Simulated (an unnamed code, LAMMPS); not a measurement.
# Aqueous Rb+ and HSO4-, 0.9 mol of salt per kg of water at 360 K (184 atoms): cost and accuracy of settings

One fixed geometry of aqueous Rb+ and HSO4-, 0.9 mol of salt per kg of water at 360 K (184 atoms) is solved on a ladder of settings. A setting counts as converged where the r.m.s. difference of forces stays under 1 % of the r.m.s. force.

Main program and level: unnamed code; Kohn-Sham DFT, PBE+D4, PAW (set soft_2), plane waves.

This is a report of a sequence of runs, with most program output left out.

### 1. Starting point

The cell holds 184 atoms: 63 O, 1 S, 119 H and 1 Rb. Its edges and angles: a = 12.283 Å, b = 12.283 Å, c = 12.283 Å, α = 90.0°, β = 90.0°, γ = 90.0°. 59 H2O, 1 Rb+, 1 HSO4- placed at random, at 1.12 g/cm³; overlaps pushed apart, then 10 ps at 420 K with Joung-Cheatham ions (J. Phys. Chem. B 112, 9020 (2008)); MMFF94 bonds, angles, torsions, charges and radii (Halgren, J. Comput. Chem. 17, 490 (1996)) in harmonic and 12-6 forms; SPC/E water (Berendsen, Grigera and Straatsma, J. Phys. Chem. 91, 6269 (1987)). Snapshot after 20 ps at 360 K and fixed volume.

Before any run, some limits are plain. The network of contacts between molecules at the start is that of the classical potential that made the cell, and needn't be the one that DFT or experiment would give. The density was typed from a rule of thumb and may lie off the real one at this temperature. Only the Γ point is sampled in the main run, in a cell whose shortest periodic width is 12 Å.

### 2. The classical run that made the cell

A classical potential makes the cell, at a small fraction of what the same run would cost in DFT.

This step: classical MD, Joung-Cheatham ions (J. Phys. Chem. B 112, 9020 (2008)); MMFF94 bonds, angles, torsions, charges and radii (Halgren, J. Comput. Chem. 17, 490 (1996)) in harmonic and 12-6 forms; SPC/E water (Berendsen, Grigera and Straatsma, J. Phys. Chem. 91, 6269 (1987)) (LAMMPS 22 Jul 2025 - Update 4).

in.lmp reads:

```
# aqueous Rb+ and HSO4-, 0.9 mol of salt per kg of water
units real
atom_style full
boundary p p p
bond_style harmonic
angle_style harmonic
dihedral_style opls
improper_style harmonic
special_bonds lj 0 0 0.5 coul 0 0 0.75
read_data data.lmp
neigh_modify delay 0 every 1 check yes one 4000
comm_modify cutoff 12.0
timestep 0.5
thermo_style custom step time temp pe press density
thermo_modify norm yes
# push overlapping molecules apart
pair_style soft 2.6
pair_coeff * * 0.0
variable a equal ramp(1,60)
fix ad all adapt 1 pair soft a * * v_a
velocity all create 420 614441 mom yes dist gaussian
fix lim all nve/limit 0.03
fix lan all langevin 420 420 50 614442 zero yes
thermo 1000
run 3000 post no
unfix ad
pair_style lj/cut/coul/long 9.0
pair_modify mix arithmetic tail yes
pair_coeff 1 1 0.0763 3.0430   # O
pair_coeff 2 2 0.2681 3.4180   # S
pair_coeff 3 3 0.0763 3.0960   # O
pair_coeff 4 4 0.0100 1.2000   # H
pair_coeff 5 5 0.1553 3.1660   # O
pair_coeff 6 6 0.0000 1.0000   # H
# [... 20 lines left out ...]
compute msd all msd com yes
thermo 5000
fix md all nvt temp 360 360 100
run 20000 post no
print "== T360: mean square displacement over the hold $(c_msd[4]:%.2f) A^2"
unfix md
uncompute msd
write_dump all custom T360.dump id type xs ys zs modify sort id
```

On the command line:

```sh
lmp -in in.lmp -log none -nocite
```

The input also reads data.lmp (atoms, bonds and types; not printed here).

### 3. Plane-wave single point

This run is the reference for what follows, at a cutoff of 420 eV.

input.yaml reads:

```yaml
crystal:
  lattice:
    - [12.28287, 0.0, 0.0]
    - [0.0, 12.28287, 0.0]
    - [0.0, 0.0, 12.28287]
  atoms:
    - { symbol: O, position: [0.70666, 0.96378, 0.17797] }
    - { symbol: S, position: [0.718, 0.83931, 0.20056] }
    - { symbol: O, position: [0.60853, 0.80875, 0.22568] }
    - { symbol: O, position: [0.79123, 0.84521, 0.29142] }
    - { symbol: O, position: [0.76244, 0.79418, 0.1022] }
    - { symbol: H, position: [0.7741, 0.99361, 0.20636] }
    - { symbol: O, position: [0.10398, 0.77448, 0.14095] }
    - { symbol: H, position: [0.18071, 0.79394, 0.12193] }
    - { symbol: H, position: [0.08913, 0.7951, 0.2183] }
    - { symbol: O, position: [0.22267, 0.06733, 0.10276] }
    - { symbol: H, position: [0.17701, 0.0153, 0.14561] }
    - { symbol: H, position: [0.17485, 0.11142, 0.05379] }
    - { symbol: O, position: [0.48638, 0.54425, 0.82328] }
    - { symbol: H, position: [0.50737, 0.62262, 0.81653] }
    - { symbol: H, position: [0.50936, 0.51618, 0.89617] }
    - { symbol: O, position: [0.98903, 0.44309, 0.29792] }
    - { symbol: H, position: [0.04489, 0.48557, 0.33921] }
    - { symbol: H, position: [0.91627, 0.47863, 0.30628] }
    - { symbol: O, position: [0.36001, 0.77392, 0.83842] }
    - { symbol: H, position: [0.43845, 0.7532, 0.83157] }
    - { symbol: H, position: [0.31742, 0.71021, 0.86592] }
    - { symbol: O, position: [0.95736, 0.45476, 0.83264] }
    - { symbol: H, position: [0.89982, 0.40256, 0.85698] }
    - { symbol: H, position: [0.00441, 0.47476, 0.89599] }
    - { symbol: O, position: [0.35797, 0.14444, 0.4054] }
    - { symbol: H, position: [0.43557, 0.12153, 0.39643] }
    - { symbol: H, position: [0.33094, 0.17662, 0.33568] }
    - { symbol: O, position: [0.50685, 0.78452, 0.42776] }
    - { symbol: H, position: [0.42857, 0.79759, 0.4096] }
    - { symbol: H, position: [0.55219, 0.79399, 0.3608] }
    - { symbol: O, position: [0.86388, 0.56597, 0.46842] }
    - { symbol: H, position: [0.93634, 0.55013, 0.50198] }
    [... 146 atom lines left out ...]
    - { symbol: H, position: [0.65926, 0.73778, 0.85971] }
    - { symbol: H, position: [0.58025, 0.79438, 0.769] }
    - { symbol: O, position: [0.04795, 0.79975, 0.92087] }
    - { symbol: H, position: [0.11754, 0.82774, 0.8892] }
    - { symbol: H, position: [0.04985, 0.80773, 0.00187] }
    - { symbol: Rb, position: [0.46271, 0.97745, 0.14568] }
kpoints:
  mp_grid: { grid: [1, 1, 1] }
hamiltonian:
  xc: pbe
  dispersion: d4
scf:
  occupations: { method: gaussian, width: 0.05 }
output:
  forces: true
  stress: true
  populations: true
  dos:
    method: { smearing: { sigma: 0.08 } }
    de: 0.1
    projected: { site_lists: { H: [H], O: [O], Rb: [Rb], S: [S] } }
  eigenvalues: true
  write_density: true
  write_potential: true
  volumetric_format: npy
  elf: true
```

On the command line:

```sh
dft run input.yaml --threads 8 --pin off --max-ram 15872MiB --backend cpu --events-out ev --progress --plain --runs-dir out
```

Run time: 21 s. Hardware: 8 threads of Intel Xeon Platinum 8488C (Sapphire Rapids), shared host; peak memory 2.7 GiB.

The program notes that the exchange-correlation potential is rough where the density is thin.

The run gave:

| Property | Result |
| --- | --- |
| free energy | -41832.3210 eV |
| free energy per atom | -227.3496 eV/atom |
| SCF cycles | 9 |
| pressure | -1.322 GPa |
| r.m.s. force component | 0.6167 eV/Å |
| longest force | 3.294 eV/Å |
| Fermi energy | 0.2602 eV |
| gap (highest filled to lowest empty level) | 3.594 eV |
| spilling of the projection | 0.01137 |

The r.m.s. force component of 0.62 eV/Å and the pressure of -1.3 GPa set the scale for the differences below.

### 4. Functional HSE06+D4

HSE06 mixes in a quarter of exact exchange at short range, which counters self-interaction, at a higher cost. Besides, the parameters of the dispersion term change with the functional.

This step: Kohn-Sham DFT, HSE06+D4, PAW (set soft_2), plane waves (unnamed code).

input.yaml, the sections that differ from step 3:

```yaml
hamiltonian:
  xc: hse06
  dispersion: d4
output:
  forces: true
  stress: true
  populations: true
  dos:
    method: { smearing: { sigma: 0.15 } }
    de: 0.1
    projected: { site_lists: { H: [H], O: [O], Rb: [Rb], S: [S] } }
  eigenvalues: true
# crystal, kpoints, scf: as in step 3
```

Elapsed: 3 min, on 8 threads; peak memory 6.2 GiB; 21 min of CPU time.

The program notes that the exchange threshold is loose for the stress and the SCF threshold is loose for the stress.

Forces differ from the reference by 363 meV/Å r.m.s., 59 % of their size; the pressure by -2.3 GPa and the gap by +1.8 eV. It took 3 min and 16 cycles; the reference's time can't be set against it, since the two runs asked for unlike analyses.

The run gave:

| Property | Result |
| --- | --- |
| free energy | -41824.1217 eV |
| free energy per atom | -227.3050 eV/atom |
| SCF cycles | 16 |
| pressure | -3.66 GPa |
| r.m.s. force component | 0.8615 eV/Å |
| longest force | 3.665 eV/Å |
| Fermi energy | -0.2295 eV |
| gap (highest filled to lowest empty level) | 5.414 eV |
| spilling of the projection | 0.01137 |

Length of the force by element and coordination:

```csv
element,coordination,atoms,mean length of the force (eV/Å),spread,least,most
H,all,119,1.54,0.338,0.423,2.33
O,all,63,1.19,0.375,0.344,1.94
O,1,2,1.36,0.507,0.850,1.86
O,2,55,1.16,0.361,0.344,1.93
O,3,6,1.40,0.372,0.833,1.94
Rb,all,1,0.513,0,0.513,0.513
S,all,1,3.67,0,3.67,3.67
```

Löwdin charges by element and coordination (they lack the spilled electrons, 0.032 e an atom on average):

```csv
element,coordination,atoms,mean charge (e),spread,least,most
H,all,119,0.398,0.0122,0.373,0.439
O,all,63,-0.715,0.03,-0.787,-0.649
O,1,2,-0.764,0.0182,-0.783,-0.746
O,2,55,-0.713,0.028,-0.787,-0.649
O,3,6,-0.715,0.0361,-0.757,-0.663
Rb,all,1,0.862,0,0.862,0.862
S,all,1,2.61,0,2.61,2.61
```

States in the cell by windows of 1 eV, zero at the Fermi level; the larger projections on atomic orbitals stand beside the total:

```csv
from (eV),to (eV),total,O p,H s,O s
-10,-9,61.0,42.5,16.5,0.7
-9,-8,7.1,5.1,1.6,0.2
-8,-7,28.6,23.0,2.7,2.3
-7,-6,43.4,36.0,3.1,3.5
-6,-5,46.8,41.4,1.8,2.9
-5,-4,72.0,69.7,0.5,1.0
-4,-3,55.8,54.9,0.2,0.1
-3,-2,2.6,2.6,0.0,0.0
-2,2,0.0,0.0,0.0,0.0
2,3,2.0,0.1,1.2,0.4
3,4,2.3,0.2,1.3,0.4
4,5,13.7,1.2,7.4,2.1
```

Between -26 and -10 eV lie 191 more states.

The levels nearest the highest filled one (over half full), pooled over k-points and spins:

```csv
level less the highest filled one (eV),occupation
-0.604,2
-0.561,2
-0.538,2
-0.460,2
-0.433,2
0,2
5.41,0
6.39,0
6.81,0
6.85,0
6.93,0
6.97,0
```

### 5. K-mesh 2×2×2

A denser mesh tests the sampling of the Brillouin zone.

This step: Kohn-Sham DFT, PBE+D4, PAW (set soft_2), plane waves (unnamed code).

input.yaml: that of step 4 with these lines changed.

```diff
@@ -8,5 +8,5 @@
 kpoints:
-  mp_grid: { grid: [1, 1, 1] }
+  mp_grid: { grid: [2, 2, 2] }
 hamiltonian:
-  xc: hse06
+  xc: pbe
   dispersion: d4
```

Wall time 2.2 min (8 threads); peak memory 12 GiB.

The program notes that it cut back its work space to fit the memory limit.

Forces differ from the reference by 0.62 meV/Å r.m.s., 0.10 % of their size, well within a tolerance of 1 %. It took 2.2 min and 9 cycles; the reference's time can't be set against it, since the two runs asked for unlike analyses.

### 6. Cutoff 250 eV

The basis is cut, and this run measures the price in accuracy. It goes from 420 to 250 eV.

input.yaml: that of step 5 with these lines changed.

```diff
@@ -8,3 +8,3 @@
 kpoints:
-  mp_grid: { grid: [2, 2, 2] }
+  mp_grid: { grid: [1, 1, 1] }
 hamiltonian:
@@ -23 +23,3 @@
   eigenvalues: true
+basis:
+  ecutwfc: "250 eV"
```

Wall time 9.4 s (8 threads); peak memory 1.4 GiB.

The program notes that the cutoff lies under the one recommended for these potentials.

Forces differ from the reference by 150 meV/Å r.m.s., 24 % of their size, far over a tolerance of 1 %; the energy by +689 meV/atom, the pressure by -1.1 GPa and the gap by -0.13 eV. The setting is coarser than the default on purpose.

### 7. Support functions medium

The cell is solved in localised support functions. Besides, the program derives a nominal cutoff of 464 eV for this run, against the reference's 420.

This step: Kohn-Sham DFT, PBE+D4, PAW (set soft_2), localised support functions (medium) (unnamed code).

input.yaml, the sections that differ from step 6:

```yaml
scf:
  occupations: { method: gaussian, width: 0.05 }
  eigensolver: { kind: { support_functions: { accuracy: medium } } }
  max_iter: 150
output:
  forces: true
  stress: true
  populations: true
  dos:
    method: { smearing: { sigma: 0.1 } }
    de: 0.1
    projected: { site_lists: { H: [H], O: [O], Rb: [Rb], S: [S] } }
  eigenvalues: true
# crystal, kpoints, hamiltonian: as in step 6
# basis: removed
```

Elapsed: 88 s, on 8 threads; peak memory 3.9 GiB; 11 min of CPU time.

The program notes that the band table was not solved further than the SCF left it and it switched symmetry off.

Keys that differ from the reference: support_functions.accuracy = "medium" and scf.max_iter = 150.

Forces differ from the reference by 12 meV/Å r.m.s., 2.0 % of their size, over a tolerance of 1 %; the energy by -5.8 meV/atom and the pressure by -0.082 GPa. It took 88 s and 13 cycles; the reference's time can't be set against it, since the two runs asked for unlike analyses.

### 8. Charge -1 (smearing 0.025 eV, spin polarised)

One electron is added with the atoms held, which probes the frontier levels; spin is allowed. Besides, the occupations change to fermi-dirac smearing of 0.025 eV.

This step: Kohn-Sham DFT, PBE+D4, PAW (set soft_2), plane waves (unnamed code).

input.yaml, the sections that differ from step 7:

```yaml
total_charge: -1
scf:
  occupations: { method: fermi_dirac, width: 0.025 }
  lower_state_search: "off"
output:
  forces: true
  stress: true
  populations: intrinsic
  dos:
    method: { smearing: { sigma: 0.15 } }
    de: 0.1
    projected: { site_lists: { H: [H], O: [O], Rb: [Rb], S: [S] } }
  eigenvalues: true
  write_density: true
  write_potential: true
  volumetric_format: npy
magnetization:
  spin_polarized: true
# crystal, kpoints, hamiltonian: as in step 7
```

Wall time 17 s (8 threads); peak memory 4.2 GiB.

The program notes that spin was on with no starting moments.

Keys that differ from the reference: magnetization.spin_polarized = true, scf.lower_state_search = "off", scf.occupations.method = "fermi_dirac", scf.occupations.width = 0.025 and total_charge = -1.

Forces differ from the reference by 49 meV/Å r.m.s., 7.9 % of their size. The charged cell sits on a uniform background, and 2 levels, counted over both spins, are partly filled, with a moment of 0.00 μB; smearing, self-interaction or a start without moments can each leave the charge so.

Read from the output:

| Property | Result |
| --- | --- |
| free energy | -41830.3346 eV |
| free energy per atom | -227.3388 eV/atom |
| SCF cycles | 13 |
| pressure | -1.181 GPa |
| r.m.s. force component | 0.5919 eV/Å |
| longest force | 3.041 eV/Å |
| Fermi energy | 2.093 eV |
| levels partly filled by over 2 per cent | 2 |

Length of the force by element and coordination:

```csv
element,coordination,atoms,mean length of the force (eV/Å),spread,least,most
H,all,119,0.997,0.296,0.279,2.09
O,all,63,0.813,0.465,0.137,2.47
O,1,2,2.03,0.440,1.59,2.47
O,2,55,0.743,0.395,0.137,2.31
O,3,6,1.06,0.423,0.588,1.87
Rb,all,1,0.485,0,0.485,0.485
S,all,1,3.04,0,3.04,3.04
```

Intrinsic-atomic-orbital charges by element and coordination:

```csv
element,coordination,atoms,mean charge (e),spread,least,most
H,all,119,0.375,0.0106,0.353,0.413
O,all,63,-0.776,0.0386,-0.893,-0.702
O,1,2,-0.872,0.0211,-0.893,-0.851
O,2,55,-0.771,0.0338,-0.877,-0.702
O,3,6,-0.788,0.0401,-0.821,-0.722
Rb,all,1,0.784,0,0.784,0.784
S,all,1,2.49,0,2.49,2.49
```

States in the cell by windows of 1 eV, zero at the Fermi level; the larger projections on atomic orbitals stand beside the total:

```csv
from (eV),to (eV),total up,total down,O p,H s,O s
-10,-9,3.3,3.3,4.8,1.4,0.3
-9,-8,12.8,12.8,20.4,2.5,2.3
-8,-7,22.7,22.7,37.1,3.4,4.1
-7,-6,23.6,23.6,41.1,2.0,3.3
-6,-5,36.8,36.8,71.2,0.6,0.9
-5,-4,28.1,28.1,55.2,0.3,0.1
-4,-3,1.0,1.0,2.0,0.0,0.0
-3,-1,0.0,0.0,0.0,0.0,0.0
-1,0,0.7,0.7,0.1,0.8,0.3
0,1,1.1,1.1,0.2,1.3,0.4
1,2,6.7,6.7,1.4,7.3,2.1
2,3,11.9,11.9,2.5,12.3,3.2
3,4,12.6,12.6,2.6,11.5,2.4
4,5,21.2,21.2,4.4,15.4,2.5
```

Between -26 and -10 eV lie 251 more states.

The levels nearest the highest filled one (over half full), pooled over k-points and spins:

```csv
level less the highest filled one (eV),occupation
-0.405,1
-0.405,1
-0.364,1
-0.364,1
0,1
0,1
3.78,0.5
3.78,0.5
4.76,0
4.76,0
5.08,0
5.08,0
```

Electrostatic potential energy in the ab plane at fractional z = 0.185, with atoms of O and S and H within 0.2 Å of it. With pseudopotentials it is smooth inside the atoms' cores, unlike the true potential.

Ten even steps from '0' (-39 eV) to '9' (5 eV), each cell a mean:
```
86469999999998300047999300147999999
88899999999998632368998510478999998
89999999999999888889998521268999999
99989999999999999999755200037999999
99735899999999999999523300058999999
99633799997568999999877765688999999
99988999997568999998899998899999999
99999999999899999988899999988889999
99999999999999999976799999973138999
99999999999999999964699999960007999
99999999999999999988999999996469999
99999999999988899999999999999999999
99999999999988899999999999999999999
98557665699999999999999998899999999
98212121489999999999999962489999999
99887578899999999999999973689999999
99999999999999999999999998999999999
99999999999998877899999999999999999
99999999999831111799999999999999999
99999999999710047899999999999999999
99999999999975689999999999999756899
99999999999999999999999999998200458
99999999999999876789999999888633316
98679878999998520168999854547999888
```
Columns run along a (12.3 Å; values clipped at the 3rd and 97th percentile), rows up along b (12.3 Å). Atoms in or near the plane, at fractional coordinates: O at (0.71, 0.96), S at (0.72, 0.84), H at (0.08, 0.40), H at (0.21, 0.40), O at (0.38, 0.19), H at (0.46, 0.22), H at (0.73, 0.37), H at (0.94, 0.07), O at (0.83, 0.60).

Valence density in the ab plane at fractional z = 0.185, with atoms of O and S and H within 0.2 Å of it. It is the smooth field of the valence electrons, not physical close to the nuclei.

Ten steps, logarithmic in the rise over the least value, from '0' (0.0 e/Å³) to '9' (6.2 e/Å³), each cell a mean:
```
46764321000013677763114899863110012
34543100000012566642114688742100012
22221100001111233322234566643100001
12343211011110000113566655553210000
13677531112221000024787666653200000
13677531123442000013565444442100000
02355321013431000012222212222110000
00111100001110000134321001234432100
00000000000000001356531001357875200
00000000000000002467642001369985310
00000000000000001345431001247764100
00000000000122100122110000123321000
11122222112333210000000001111000001
12455665423443100000000122211000001
12577877523332100000001246521000000
01346764211111100000002356521000000
00123322100111110000001234310000000
00000000001245443200000111100000000
00000000002579876310000111000000000
00000000012589974200001111001232100
00000011111357642100001111113676421
11000123321122221100000111125898753
23332233321001344431001222234687663
35664333210013567653113577653343322
```
Columns run along a (12.3 Å), rows up along b (12.3 Å). Atoms in or near the plane, at fractional coordinates: O at (0.71, 0.96), S at (0.72, 0.84), H at (0.08, 0.40), H at (0.21, 0.40), O at (0.38, 0.19), H at (0.46, 0.22), H at (0.73, 0.37), H at (0.94, 0.07), O at (0.83, 0.60).

### 9. Accuracy high

The program's preset is set to high. The cutoff stays at 420 eV, so this doesn't test the plane-wave basis.

input.yaml, the sections that differ from step 8:

```yaml
scf:
  occupations: { method: gaussian, width: 0.05 }
output:
  forces: true
  stress: true
  populations: true
  dos:
    method: { smearing: { sigma: 0.08 } }
    de: 0.1
    projected: { site_lists: { H: [H], O: [O], Rb: [Rb], S: [S] } }
  eigenvalues: true
accuracy: high
# crystal, kpoints, hamiltonian: as in step 8
# total_charge: removed
# magnetization: removed
```

It took 17 s on 8 threads; peak memory 2.8 GiB.

Forces differ from the reference by 0.008 meV/Å r.m.s., 0.0013 % of their size, well within a tolerance of 1 %.

### 10. With basis.xc_grid = 3

Changed here: basis.xc_grid = 3.

input.yaml: that of step 9 with these lines changed.

```diff
@@ -19,3 +19,3 @@
   dos:
-    method: { smearing: { sigma: 0.08 } }
+    method: { smearing: { sigma: 0.15 } }
     de: 0.1
@@ -23,2 +23,3 @@
   eigenvalues: true
-accuracy: high
+basis:
+  xc_grid: 3
```

Wall time 16 s (8 threads); peak memory 3.1 GiB; 1.8 min of CPU time.

Forces differ from the reference by 0.003 meV/Å r.m.s., 5.0e-4 % of their size.

[end of part 1 of 2]

[Logs are printed without paths, hosts, clocks, repeated set-up lines and the standing remarks that a program may print on its own settings, such as how far it seeks lower states.]

[Hosts, paths, dates, database ids (printed as entryN), source tags and the programs' standing remarks are cut or masked in the printed files.]

[The MMFF94 radii named for the starting cell were scaled by 0.96; in molecules described by MMFF94, hydrogen bound to N, O or S took a small fixed 12-6 site in their place.]
